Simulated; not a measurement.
# WSeS (2H monolayer): the gap up the ladder of methods

Wanted: a ladder of band gaps for WSeS (2H monolayer), cheapest first.

Method: density functionals, hybrids and G0W0, plane waves, PAW.

**What was measured.**

- Gap 1.84 eV: optical gap, neutral exciton emission from PL; photoluminescence; 300 K; monolayer (non-encapsulated monolayer on SiO2/Si) (“The Defects Genome of 2D Janus Transition Metal Dichalcogenides”, 2024, arxiv:2403.06165).

### 1. Set-up

The cell holds 3 atoms: 1 W, 1 S and 1 Se. Cell: a = 3.185 Å, b = 3.185 Å, c = 29.700 Å, α = 90.0°, β = 90.0°, γ = 120.0°. Vacuum lies along c.

The structure was relaxed with LDA. The runs that relaxed it are not among those shown. Spin-orbit coupling is left out unless a step names it. The Coulomb interaction is cut off across the vacuum.

### 2. LDA on the 9×9×1 mesh

Levels along a band path, at the cheap level, show where the edges lie and whether the meshes to come will hold them.

This step: DFT, LDA, plane waves, PAW; PAW set soft_1.

File input.yaml:

```yaml
crystal:
  lattice:
    - [3.1853897132, 0.0, 0.0]
    - [-1.5926948566, 2.7586284126, 0.0]
    - [0.0, 0.0, 29.7]
  atoms:
    - { symbol: W, position: [0.3333333333, 0.6666666667, 0.5028869864] }
    - { symbol: S, position: [0.6666666667, 0.3333333333, 0.5543018552] }
    - { symbol: Se, position: [0.6666666667, 0.3333333333, 0.4456981448] }
  periodic: [true, true, false]
kpoints:
  mp_grid: { grid: [9, 9, 1] }
  band_path:
    path:
      - [0, 0, 0]
      - [0.5, 0, 0]
      - [0.3333333333333, 0.3333333333333, 0]
      - [0, 0, 0]
    npoints: 10
hamiltonian:
  xc: lda
  pseudopotentials: { kind: paw, paw: { folder: soft_1 }, xc_functional: pbe }
scf:
  occupations: { method: fermi_dirac, width: 0.02 }
  n_extra_bands: 5
output:
  eigenvalues: true
  forces: true
  stress: true
  write_density: true
  write_potential: true
  elf: true
  volumetric_format: npy
```

On the command line:

```sh
> dft run input.yaml --threads 4 --pin off --max-ram 17510MiB --backend cpu --events-out ev --progress --plain --runs-dir out
```

Numbers of over 12 decimals in the logs are rounded to 6 here.

What it wrote:

```text
scf.n_extra_bands = 5 over 18 filled bands (N_el = 36.0): the run solves 23 bands
Engine: dft, aarch64-unknown-linux-gnu
Pseudopotentials: kind: paw
Pseudopotential: W, paw, valence charge 14, recommended cutoff 420 eV (normal), soft_1/W.paw
Pseudopotential: S, paw, valence charge 6, recommended cutoff 420 eV (normal), soft_1/S.paw
Pseudopotential: Se, paw, valence charge 16, recommended cutoff 420 eV (normal), soft_1/Se.paw
Functional definition: SPW92
  exchange = slater_x
  correlation = pw_c
Crystal: 3 atoms, lattice volume = 260.983 Å³
Basis set: ecut = 420 eV, 5127 PW (Γ)
Bands: 23, of which v1, the nominal top of the filled ones, is band 18 counted from 1 (17 counted from 0)
Symmetry: 6 space group operations
Space group: P3m1 (ITA 156), of the structure as read, at distance tolerance 6.4e-5 Å
k-points: 12 of 81 (time reversal used)
Non-local potential: W, projectors of the file, l = 0: 3, l = 1: 2, l = 2: 2, l = 3: 1
Non-local potential: S, projectors of the file, l = 0: 2, l = 1: 2, l = 2: 1
Non-local potential: Se, projectors of the file, l = 0: 2, l = 1: 2, l = 2: 3, l = 3: 1
PAW form: soft (Blöchl's): semilocal exchange-correlation on the pseudo side does not see the compensation charge
PAW frozen core: W, regenerated for the run's functional, and the local potential with it (the file was generated under x = pbe(κ = 0.804, μ = 0.219515), c = pbe(β = 0.066725))
PAW frozen core: S, regenerated for the run's functional, and the local potential with it (the file was generated under x = pbe(κ = 0.804, μ = 0.219515), c = pbe(β = 0.066725))
PAW frozen core: Se, regenerated for the run's functional, and the local potential with it (the file was generated under x = pbe(κ = 0.804, μ = 0.219515), c = pbe(β = 0.066725))
PAW one-centre angular grid: W, 590 points (default); XC on 64 Gauss nodes
PAW one-centre angular grid: S, 110 points (default); XC on 64 Gauss nodes
PAW one-centre angular grid: Se, 590 points (default); XC on 64 Gauss nodes
Initial density: superposition of atomic densities (neutral atoms: chi_scale 0, normalization atom)
Initial wavefunctions: pseudopotential atomic-orbital guess
Functional: x = slater, c = lda
SCF iter   1: F=—  HF=-16386.099916 eV  |F-HF|=—  |Δ(HF+E_count)|=         —  Δρ=1.80e-2  dr2=1.57e0  ethr=3.10e-3  ⟨swp⟩=18.8  Hψ=2619  notcnv=0
preconditioner: auto → Resta (q_TF=auto, 1.961 Å⁻¹)  ε∞=2.1  [insulator: Δε(μ)=1.795 eV  Ē_g=9.514 eV  σ=0.020 eV  W_gap=1.00  n_scr=18 (ndim 8)  ℏωp=9.8 eV  f_vac=0.758  D(μ)=0.00/eV (n_scr^D=0)  ε∞_Penn≈2.1  vacuum switching on, ρ_ref=6.6e-3 e/Å³]
SCF iter   2: F=—  HF=-16385.785936 eV  |F-HF|=—  |Δ(HF+E_count)|=   3.14e-1  Δρ=1.01e-2  dr2=1.30e0  ethr=3.10e-3  ⟨swp⟩=4.2  Hψ=617  notcnv=0  defer=12
SCF iter   3: F=—  HF=-16385.772110 eV  |F-HF|=—  |Δ(HF+E_count)|=   1.38e-2  Δρ=7.42e-3  dr2=1.38e0  ethr=3.10e-3  ⟨swp⟩=4.5  Hψ=483  notcnv=0  defer=12
SCF iter   4: F=—  HF=-16385.639015 eV  |F-HF|=—  |Δ(HF+E_count)|=   1.33e-1  Δρ=2.43e-3  dr2=8.93e-3  ethr=3.10e-3  ⟨swp⟩=3.1  Hψ=449  notcnv=0  defer=12
SCF iter   5: F=—  HF=-16385.643359 eV  |F-HF|=—  |Δ(HF+E_count)|=   4.34e-3  Δρ=9.71e-4  dr2=6.74e-3  ethr=2.48e-5  ⟨swp⟩=4.1  Hψ=763  notcnv=0  defer=12
SCF iter   6: F=—  HF=-16385.641850 eV  |F-HF|=—  |Δ(HF+E_count)|=   1.51e-3  Δρ=2.70e-4  dr2=1.62e-4  ethr=1.87e-5  ⟨swp⟩=3.0  Hψ=513  notcnv=0  defer=12
SCF iter   7: F=—  HF=-16385.641897 eV  |F-HF|=—  |Δ(HF+E_count)|=   4.72e-5  Δρ=1.51e-4  dr2=1.32e-4  ethr=4.50e-7  ⟨swp⟩=3.6  Hψ=637  notcnv=0  defer=12
SCF iter   8: F=—  HF=-16385.641888 eV  |F-HF|=—  |Δ(HF+E_count)|=   9.24e-6  Δρ=8.43e-5  dr2=4.03e-5  ethr=3.68e-7  ⟨swp⟩=3.0  Hψ=449  notcnv=0  defer=12
SCF iter   9: F=—  HF=-16385.641772 eV  |F-HF|=—  |Δ(HF+E_count)|=   1.15e-4  Δρ=1.61e-5  dr2=1.82e-6  ethr=1.12e-7  ⟨swp⟩=3.7  Hψ=548  notcnv=0  defer=12
SCF iter  10: F=—  HF=-16385.641772 eV  |F-HF|=—  |Δ(HF+E_count)|=   1.84e-7  Δρ=5.26e-6  dr2=1.40e-7  ethr=5.07e-9  ⟨swp⟩=3.9  Hψ=612  notcnv=0  defer=12
SCF iter  11: F=-16385.641772 eV  HF=-16385.641772 eV  |F-HF|=1.16e-8  |Δ(HF+E_count)|=   4.71e-8  Δρ=1.63e-6  dr2=1.04e-8  ethr=2.78e-10  ⟨swp⟩=28.6  Hψ=2942  notcnv=0
SCF 1 converged in 11 iterations: F = -16385.641772 eV  dr2 = 1.04e-8
[...]
NSCF: frozen V_eff on 31 k-points
WARN: The output density's exchange-correlation potential varies sharply where the density is thin. Do not read a vacuum level from v_tot or v_xc, or from such a field of the output density. On a cell that repeats whose density bears no net charge and no dipole along the vacuum's axis use v_es (v_loc + v_h of the components); under efield.dipole_correction with no amplitude use v_es + v_field, which holds any externa [...]
SCF converged after 11 iterations
Free energy (F): -16385.641772 eV
Harris-Foulkes:  -16385.641772 eV  (|F-HF|=1.16e-8)
Internal energy: -16385.641772 eV  (E = F + TS)
E sigma→0 (E₀):  -16385.641772 eV
Fermi energy:    -4.739771 eV
--- Per-component energies (eV) ---
  E_band       = -1152.703499
  E_kinetic    = 643.190206
  E_local      = -82685.825857  (includes V_loc(G=0)·N_el)
  E_nonlocal   = -334.121502
  E_hartree    = 41001.381017
  E_xc         = -440.288488
  E_vxc        = -406.929422  (∫ρ·V_xc dr)
  E_paw        = -10947.183434  (= ΣΔE_a)
  E_vpaw       = -371.760922  (= ΣTr[D̂ρ^β])
  E_aug_tail   = -0.000210  (compensation charges beyond the density's cutoff)
  E_ewald      = 36374.552689
  E_core_change = 2.653807  (= ΣΔE_core)
  E_smearing   = -0.000000  (= −TS)
  E_closure    = -0.000000  (closes the sum)
  Σ components = -16385.641772   (vs F -16385.641772, Δ=0.00e0)
--- Forces (eV/Å), atoms counted from 1 ---
  atom   1  W      0.00000000    -0.00000000    -0.00264240
  atom   2  S      0.00000000     0.00000000     0.00055751
  atom   3  Se     0.00000000     0.00000000     0.00213313
  max |Σ_I F_I| component: 4.82e-5 eV/Å
--- 2D stress c σ (N/m, compression-positive) ---
        0.009559       0.000000       0.000000
        0.000000       0.009559       0.000000
        0.000000       0.000000       0.000000
  P = ½ c Tr σ = 0.0096 N/m
--- Band table (eV; the first three rows and the last of 12) ---
  k-point 0: bands = [... 14 lower, -7.9937, -6.8862, -6.8862, -5.8352, -2.5571, -2.5571, -2.2761, -2.2761, ... 1 higher]
  k-point 1: bands = [... 14 lower, -8.2196, -7.1516, -6.9212, -5.8988, -3.0047, -2.7568, -2.5479, -2.1647, ... 1 higher]
  k-point 2: bands = [... 14 lower, -8.1695, -7.3097, -7.2573, -6.3595, -3.5880, -2.9328, -2.5960, -1.5258, ... 1 higher]
  k-point 11: bands = [... 14 lower, -9.4508, -8.9899, -8.0071, -5.6727, -3.7898, -2.5733, -1.6809, -0.0881, ... 1 higher]
```

The job ended after 4.4 s (4 threads of Arm Neoverse V2, shared host; peak memory 0.52 GiB).

This step gave:

- filled bands: 18
- gap: 1.830 eV
- valence top at: K
- conduction bottom at: k = (0.167, 0.167, 0.000)
- least direct gap: 1.883 eV
- cell height: 29.7 Å
- thickness between outer atoms: 3.226 Å
- ionisation potential (top face): 6.026 eV
- electron affinity (top face): 4.196 eV

The gap is indirect, with the least direct gap 0.05 eV higher.

### 3. LDA+SOC on the 9×9×1 mesh

Spin-orbit coupling can split or shift the edges; a non-collinear run measures by how much.

This step: DFT, LDA with spin-orbit coupling, plane waves, PAW; PAW set soft_1.

input.yaml, the sections that differ from step 2:

```yaml
kpoints:
  mp_grid: { grid: [9, 9, 1] }
  band_path:
    path:
      - [0.0, 0.0, 0.0]
      - [0.5, 0.0, 0.0]
      - [0.3333333333, 0.3333333333, 0.0]
      - [0.1666666667, 0.1666666667, 0.0]
    npoints: 1
hamiltonian:
  xc: lda
  pseudopotentials: { kind: paw_fr, paw: { folder: soft_1 }, xc_functional: pbe }
scf:
  occupations: { method: fixed }
  n_extra_bands: 10
magnetization:
  noncollinear: true
  spin_orbit: true
# crystal, output: as in step 2
```

What it wrote:

```text
[...]
non-collinear run that drives no moment, with spin-orbit: no starting moment large enough to seed its density (crystal.atoms[].spin), no starting occupations that ask for one, no magnetisation constraint and no magnetic field, so the semilocal B_xc is pinned to zero
Crystal: 3 atoms, lattice volume = 260.983 Å³
Basis set: ecut = 420 eV, 5127 PW (Γ)
Bands: 46, of which v1, the nominal top of the filled ones, is band 36 counted from 1 (35 counted from 0)
Symmetry: 6 space group operations + 6 with time reversal
[...]
k-points: 12 of 81 (time reversal used)
Projection manifold: j_resolved (fully-relativistic pseudo-atomic orbitals)
[...]
--- Forces (eV/Å), atoms counted from 1 ---
  atom   1  W     -0.00000000    -0.00000000     0.00511010
  atom   2  S     -0.00000000     0.00000000     0.00234969
  atom   3  Se     0.00000000     0.00000000    -0.00744791
  max |Σ_I F_I| component: 1.19e-5 eV/Å
--- 2D stress c σ (N/m, compression-positive) ---
       -0.010042       0.000000       0.000000
        0.000000      -0.010042       0.000000
        0.000000       0.000000       0.000000
  P = ½ c Tr σ = -0.0100 N/m
--- Band table (eV; the first three rows and the last of 12) ---
  k-point 0: bands = [... 32 lower, -6.7480, -6.7480, -5.7823, -5.7823, -2.6501, -2.6501, -2.5287, -2.5287, ... 6 higher]
  k-point 1: bands = [... 32 lower, -6.9051, -6.8158, -5.8904, -5.8339, -3.0527, -3.0111, -2.7972, -2.6930, ... 6 higher]
  k-point 2: bands = [... 32 lower, -7.1492, -7.1341, -6.3467, -6.3125, -3.6714, -3.5147, -2.9575, -2.9149, ... 6 higher]
  k-point 11: bands = [... 32 lower, -8.0485, -7.9781, -5.8749, -5.4439, -3.8296, -3.7908, -2.5672, -2.5376, ... 6 higher]
  ° read free of the cell's end (the report's vacuum.weakly_bound_levels)
[key lines of the parts left out:]
SCF converged after 10 iterations
Magnetization: |M| = 0.0000 μB,  M = (+0.0000, +0.0000, +0.0000) μB
Free energy (F): -16409.439773 eV
Fermi energy:    -5.443867 eV
```

Elapsed: 17 s, on 4 threads; peak memory 1.3 GiB.

Numbers from this step:

```yaml
gap: 1.507 eV
valence_top_at: K
conduction_bottom_at: k = (0.167, 0.167, 0.000)
least_direct_gap: 1.614 eV
cell_height: 29.7 Å
thickness_between_outer_atoms: 3.226 Å
ionisation_potential_top_face: 5.799 eV
electron_affinity_top_face: 4.292 eV
```

The gap stands −0.32 eV against LDA.

### 4. HSE06 on the 6×6×1 mesh

HSE06 mixes in a quarter of exact exchange at short range. Exchange couples all pairs of k points, which makes a full band path dear, so levels are read on the mesh and at chosen points.

This step: DFT, HSE06, plane waves, PAW; PAW set soft_1.

Changes to input.yaml since step 3:

```diff
@@ -11,3 +11,3 @@
 kpoints:
-  mp_grid: { grid: [9, 9, 1] }
+  mp_grid: { grid: [6, 6, 1] }
   band_path:
@@ -20,14 +20,9 @@
 hamiltonian:
-  xc: lda
-  pseudopotentials: { kind: paw_fr, paw: { folder: soft_1 }, xc_functional: pbe }
+  xc: hse06
+  pseudopotentials: { kind: paw, paw: { folder: soft_1 } }
 scf:
   occupations: { method: fixed }
-  n_extra_bands: 10
-magnetization:
-  noncollinear: true
-  spin_orbit: true
+  n_extra_bands: 5
 output:
   eigenvalues: true
-  forces: true
-  stress: true
   write_density: true
```

What it wrote:

```text
[...]
davidson cushion auto → on  (no smearing: the cushion is to keep the highest requested band from converging to the state above it; pin scf.eigensolver.cushion to override)
Crystal: 3 atoms, lattice volume = 260.983 Å³
Basis set: ecut = 420 eV, 5127 PW (Γ)
Bands: 23, of which v1, the nominal top of the filled ones, is band 18 counted from 1 (17 counted from 0)
Symmetry: 6 space group operations
[...]
k-points: 7 of 36 (time reversal used)
[...]
k-point 0: bands = [... 14 lower, -8.5109, -7.1959, -7.1959, -6.0016, -1.9774, -1.9774, -1.7059, -1.7059, ... 1 higher]
  k-point 1: bands = [... 14 lower, -8.6511, -7.7037, -7.4768, -6.3006, -2.8911, -2.2286, -2.1478, -1.1781, ... 1 higher]
  k-point 2: bands = [... 14 lower, -9.1581, -8.1683, -7.2759, -7.2020, -2.8005, -2.5295, -1.3240, -0.2959, ... 1 higher]
  k-point 6: bands = [... 14 lower, -10.2010, -9.6398, -8.5971, -5.7955, -3.3877, -1.9269, -0.9987, 0.8356, ... 1 higher]
  the weakly bound empty levels are not read free of the cell's end (exact_exchange)
[key lines of the parts left out:]
Free energy (F): -16762.041285 eV
Fermi energy:    -5.795467 eV
```

Elapsed: 45 s, on 4 threads; peak memory 3.3 GiB.

Numbers from this step:

```
gap                             : 2.408 eV
valence top at                  : K
conduction bottom at            : K
least direct gap                : 2.408 eV
ionisation potential (top face) : 6.171 eV
electron affinity (top face)    : 3.763 eV
```

The gap stands +0.58 eV against LDA, and the conduction bottom moves to (0.333, 0.333, 0.000).

### 5. G0W0@LDA, 6×6×1 mesh, 241 empty bands, screening to 55 eV, PAW set soft_1 files

Now the one-shot GW correction: screening in the RPA, then the self-energy of the levels asked for. This step takes PAW set soft_1 files.

This step: G0W0 on LDA, plane waves, PAW; PAW set soft_1.

File input.yaml:

```yaml
crystal:
  lattice:
    - [3.1853897132, 0.0, 0.0]
    - [-1.5926948566, 2.7586284126, 0.0]
    - [0.0, 0.0, 29.7]
  atoms:
    - { symbol: W, position: [0.3333333333, 0.6666666667, 0.5028869864] }
    - { symbol: S, position: [0.6666666667, 0.3333333333, 0.5543018552] }
    - { symbol: Se, position: [0.6666666667, 0.3333333333, 0.4456981448] }
  periodic: [true, true, false]
kpoints:
  mp_grid: { grid: [6, 6, 1] }
hamiltonian:
  xc: lda
  pseudopotentials: { kind: paw, paw: { folder: soft_1 }, xc_functional: pbe }
scf:
  occupations: { method: fixed }
  convergence: { dr2_threshold: 1.0e-10 }
gw:
  n_empty_bands: 241
  ecut_chi: 55.0
  qp_bands: [v2, c2]
  qp_kpoints: band_edges
  screening: { model: contour_deformation }
```

What it wrote:

```text
[...]
Crystal: 3 atoms, lattice volume = 260.983 Å³
Basis set: ecut = 420 eV, 5127 PW (Γ)
Bands: 22, of which v1, the nominal top of the filled ones, is band 18 counted from 1 (17 counted from 0)
Symmetry: 6 space group operations
[...]
k-points: 7 of 36 (time reversal used)
[...]
1    20     -2.7641   -13.5172    -3.9292   -18.4541  0.7456    -1.7220    -1.7565  root
[...]
6    17     -8.0049   -19.7568     2.7104   -16.9547  0.7086    -8.0969    -8.0965  root
     6    18     -5.6691   -18.7282     0.6363   -18.3149  0.7419    -5.4469    -5.4460  root
     6    19     -3.7875   -15.6618    -3.5430   -20.2330  0.7410    -2.7274    -2.7593  root
     6    20     -2.5709   -12.3651    -4.0243   -17.3404  0.7439    -1.5882    -1.6199  root
[key lines of the parts left out:]
SCF converged after 15 iterations
Free energy (F): -16385.639332 eV
Fermi energy:    -5.669062 eV
```

Run time: 53 s. Hardware: 4 threads; peak memory 1.9 GiB; 3.4 min of CPU time.

This step gave:

| Quantity | Value |
| --- | --- |
| bands summed | 259 |
| plane waves in the screening matrix | 209 |
| G0W0 gap on the mesh | 2.494 eV |
| k of the valence top | 0.3333, 0.3333, 0 |
| k of the conduction bottom | 0.1667, 0.1667, 0 |
| starting gap on the mesh | 1.829 eV |
| least direct G0W0 gap on the computed points | 2.687 eV |

The gap on the mesh goes from 1.83 eV to 2.49 eV, a correction of +0.66 eV. Between the two edge states, bare exchange in place of the xc potential would open the gap by 4.68 eV, and correlation takes back 4.01 eV.

### 6. Gap and cost by level

Times are wall times on 4 threads of Arm Neoverse V2, shared host, good to a factor of about two. G0W0 rows are gaps on the mesh, lowered by the amount that the mesh misses the start's edges, a rough step that assumes the same correction there, and left as they are where G0W0 moved an edge. Each GW time includes its own self-consistent start, and the row with a band path holds that path's cost.

```
   level   mesh  empty bands, cutoff  gap (eV)  least direct gap (eV)   time
     LDA  9×9×1                    -      1.83                   1.88  4.4 s
 LDA+SOC  9×9×1                    -      1.51                   1.61   17 s
   HSE06  6×6×1                    -      2.41                   2.41   45 s
G0W0@LDA  6×6×1           241, 55 eV      2.49                      -   53 s
```

### 7. What came out

```
LDA              : 1.83 eV
LDA+SOC          : 1.51 eV
HSE06            : 2.41 eV
G0W0@LDA         : 2.49 eV (259 bands)
how G0W0 is read : gap on the mesh, lowered by the amount that the mesh misses the start's edges, a rough step that assumes the same correction there
known limits     : not at the basis limit; coarse mesh for a sheet; no spin-orbit coupling
```

The lowest rung within 0.25 eV of G0W0@LDA is HSE06 (2.41 eV). Of the functionals, HSE06 lies nearest G0W0@LDA (−0.09 eV). Spin-orbit coupling changes the LDA gap by −0.32 eV; only rows marked SOC hold it. Against experiment, by G0W0@LDA: the direct gap of 2.69 eV lies +0.85 eV from the measured 1.84 eV (exciton, 300 K, 2024). An exciton line or allowed optical edge lies below the quasiparticle gap by the binding energy; a forbidden edge can push the onset above it. The computed sheet is free-standing; a substrate or cover screens it further and lowers both gap and binding, while the exciton line moves little. The calculation has static nuclei and no excitons; a measured gap holds zero-point and thermal motion, which mostly lowers it. A miss this large is more than these effects usually give: the weak screening of a free sheet binds excitons tightly, and optical edges lie far under the quasiparticle gap. With atoms this heavy the missing spin-orbit coupling can matter too. Bands and cutoff are finite, so the gap is not at the basis limit. The miss can reach some tenths of an eV and take either sign; the mesh is an error of its own. The mesh in the plane is coarse for a sheet; gap and any exciton binding can still move on denser ones.

[Paths, hosts, dates, memory and timing lines, banners, echoed tables and standing remarks are left out of the program output.]

[Logs are printed without paths, hosts, clocks, repeated set-up lines and the standing remarks that a program may print on its own settings, such as how far it seeks lower states.]

[Runs of the session that timed out or met a known fault of the program may be left out.]

[Cells called generated may have been cut or substituted from an entry of the Crystallography Open Database or the Materials Project.]

[Hosts, paths, dates, database ids (printed as entryN), source tags and the programs' standing remarks are cut or masked in the printed files.]
